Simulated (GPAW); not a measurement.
# LiH (Fm-3m): dielectric function, part 2 of 2

Wanted: the dielectric function of LiH (Fm-3m), with cost.

GPAW 26.7.0; PBE and many-body steps on it, plane waves.

So far. Step 4 (ALDA response): The static value is 4.19. Step 5 (RPA response, local-field cutoff (12×12×12 mesh, 22 …): The static value is 3.87.

The database entry behind the starting cell differs from later determinations by our own check (the deuteride, about 0.2 % short), so it need not match the best structure at ambient conditions.

### 6. RPA response, fewer bands (12×12×12 mesh, 3 bands, screening to 50 eV, broadening 0.2 eV)

Level of this step: linear response, RPA, on PBE, plane waves, PAW (GPAW).

Input file run.py:

```python
import json
import numpy as np
from gpaw.mpi import world
from gpaw.response.df import DielectricFunction

df = DielectricFunction('full.gpw',
    ecut=50,
    nbands=3,
    eta=0.2,
    frequencies={'type': 'nonlinear', 'domega0': 0.05, 'omega2': 10.0},
    intraband=False,
    txt='df.txt')
res = {'optical': {}, 'eels': []}
for d in 'x':
    y0, y = df.get_dielectric_function(direction=d, xc='RPA', filename=None)
    res['optical'][d] = [y0.real, y0.imag, y.real, y.imag]
res['w'] = df.get_frequencies()
for q_c in []:
    res['eels'].append(df.get_eels_spectrum(q_c=q_c, xc='RPA', filename=None))

if world.rank == 0:
    with open('result.json', 'w') as f:
        json.dump(res, f, default=lambda x: x.tolist())
```

The run is started by

```console
$ mpirun -n 4 gpaw python run.py
```

Numbers of over 12 decimals in the logs are rounded to 6 here.

The program printed:

```text
Using integrator: PointIntegrator
NonLinearFrequencyDescriptor(from 0.000 to 22.891 eV, 236 points)
Nonperiodic BCs:  [False False False]
Using integrator: PointIntegrator
NonLinearFrequencyDescriptor(from 0.000 to 22.891 eV, 236 points)
Nonperiodic BCs:  [False False False]

Calculating chi0 body with:
    Ground state adapter containing:
    Number of spins: 1
    Number of kpoints: 1728
    Number of irreducible kpoints: 72
    Number of completely occupied states: 1
    Number of partially occupied states: 1
    Occupied states memory: 0.088989 M / cpu

[...]
Ground state adapter containing:
    Number of spins: 1
    Number of kpoints: 1728
    Number of irreducible kpoints: 72
    Number of completely occupied states: 1
    Number of partially occupied states: 1
    Occupied states memory: 0.088989 M / cpu

    Linear response parametrization:
    Number of frequency points: 236
    Planewave cutoff: 50.0
    Number of bands: 3
    Number of planewaves: 15
    Broadening (eta): 0.2
Integrating chi0 head and wings.

Symmetries of q_c:
    Direct symmetries (Uq -> q): 48
    Indirect symmetries (TUq -> q): 0
In total 48 allowed symmetries.

  [... matrices ...]
72 groups of equivalent kpoints. 95.833333% reduction.

Integral kind: spectral function wings
```

Wall time 5.3 s (4 MPI ranks of Intel Xeon Platinum 8259CL at 2.50GHz (Skylake/Cascade Lake), shared host); peak memory 0.55 GiB; 20 s of CPU time.

Numbers from this step:

* ε at zero frequency: 3.826
* the same without local fields: 4.157

### 7. RPA response, scissors (12×12×12 mesh, 22 bands, screening to 50 eV, broadening 0.2 eV)

Changes to run.py since step 6:

```diff
@@ -7,3 +7,3 @@
     ecut=50,
-    nbands=3,
+    nbands=22,
     eta=0.2,
@@ -11,2 +11,3 @@
     intraband=False,
+    eshift=1.0,
     txt='df.txt')
```

The run is started by

```console
$ mpirun -n 4 gpaw python run.py
```

The program printed:

```text
Using integrator: PointIntegrator
NonLinearFrequencyDescriptor(from 0.000 to 73.126 eV, 364 points)
Nonperiodic BCs:  [False False False]
Using integrator: PointIntegrator
NonLinearFrequencyDescriptor(from 0.000 to 73.126 eV, 364 points)
Nonperiodic BCs:  [False False False]

Calculating chi0 body with:
    Ground state adapter containing:
    Number of spins: 1
    Number of kpoints: 1728
    Number of irreducible kpoints: 72
    Number of completely occupied states: 1
    Number of partially occupied states: 1
    Occupied states memory: 0.088989 M / cpu

[...]
Ground state adapter containing:
    Number of spins: 1
    Number of kpoints: 1728
    Number of irreducible kpoints: 72
    Number of completely occupied states: 1
    Number of partially occupied states: 1
    Occupied states memory: 0.088989 M / cpu

    Linear response parametrization:
    Number of frequency points: 364
    Planewave cutoff: 50.0
    Number of bands: 22
    Number of planewaves: 15
    Broadening (eta): 0.2
Integrating chi0 head and wings.

Symmetries of q_c:
    Direct symmetries (Uq -> q): 48
    Indirect symmetries (TUq -> q): 0
In total 48 allowed symmetries.

  [... matrices ...]
72 groups of equivalent kpoints. 95.833333% reduction.

Integral kind: spectral function wings
```

It took 5.4 s on 4 MPI ranks; peak memory 0.55 GiB; 20 s of CPU time.

Numbers from this step:

| Item | Value |
| --- | --- |
| ε at zero frequency | 3.467 |
| the same without local fields | 3.772 |

The static value is 3.47.

### 8. RPA response, unknown integration mode (12×12×12 mesh, 22 bands, screening to 30 eV, broadening 0.2 eV)

Changes to run.py since step 7:

```diff
@@ -6,3 +6,3 @@
 df = DielectricFunction('full.gpw',
-    ecut=50,
+    ecut=30,
     nbands=22,
@@ -11,3 +11,3 @@
     intraband=False,
-    eshift=1.0,
+    integrationmode='gaussian',
     txt='df.txt')
```

The run is started by

```console
$ mpirun -n 4 gpaw python run.py
```

The program printed:

```text

--- the script ended with ---
ValueError: Integration mode "gaussian" not implemented.
```

Elapsed: 14 s, on 4 MPI ranks; peak memory 0.56 GiB.

The run stopped with an error after 14 s.

The program's words: ValueError: Integration mode "gaussian" not implemented.

The fault put into this input: unknown integration mode.

### 9. The runs together

Times are wall times on 4 MPI ranks of Intel Xeon Platinum 8259CL at 2.50GHz (Skylake/Cascade Lake), shared host, good to a factor of about two.

| run | ε(0) | without local fields | time |
| --- | --- | --- | --- |
| RPA response | 3.88 | 4.27 | 12 s |
| ALDA response | 4.19 | 4.27 | 6.2 s |
| RPA response, local-field cutoff (12×12×12 mesh, 22 bands, screening to 100 eV, broadening 0.2 eV) | 3.87 | 4.27 | 7.4 s |
| RPA response, fewer bands (12×12×12 mesh, 3 bands, screening to 50 eV, broadening 0.2 eV) | 3.83 | 4.16 | 5.3 s |
| RPA response, scissors (12×12×12 mesh, 22 bands, screening to 50 eV, broadening 0.2 eV) | 3.47 | 3.77 | 5.4 s |

### 10. Outcome

| Item | Value |
| --- | --- |
| RPA response | ε(0) 3.88 |
| ALDA response | ε(0) 4.19 |
| RPA response, local-field cutoff (12×12×12 mesh, 22 bands, screening to 100 eV, broadening 0.2 eV) | ε(0) 3.87 |
| RPA response, fewer bands (12×12×12 mesh, 3 bands, screening to 50 eV, broadening 0.2 eV) | ε(0) 3.83 |
| RPA response, scissors (12×12×12 mesh, 22 bands, screening to 50 eV, broadening 0.2 eV) | ε(0) 3.47 |

In words: In the optical limit the electronic ε(0) is 3.88, against 4.27 without local fields. ALDA response: ε(0) = 4.19. RPA response, local-field cutoff (12×12×12 mesh, 22 bands, screening to 100 eV, broadening 0.2 eV): ε(0) = 3.87. RPA response, fewer bands (12×12×12 mesh, 3 bands, screening to 50 eV, broadening 0.2 eV): ε(0) = 3.83. RPA response, scissors (12×12×12 mesh, 22 bands, screening to 50 eV, broadening 0.2 eV): ε(0) = 3.47. ε(0) converges slowly with a Γ-centred mesh, and this one is not shown settled. Unless a shift is named, the levels are those of the density functional, and only a kernel with a long-range part can bind an exciton.

[Paths, hosts, dates, memory and timing lines, banners, echoed tables and standing remarks are left out of the program output.]

[Logs are printed without paths, hosts, clocks, repeated set-up lines and the standing remarks that a program may print on its own settings, such as how far it seeks lower states.]

[Runs of the session that timed out or met a known fault of the program may be left out.]

[Hosts, paths, dates, database ids (printed as entryN), source tags and the programs' standing remarks are cut or masked in the printed files.]
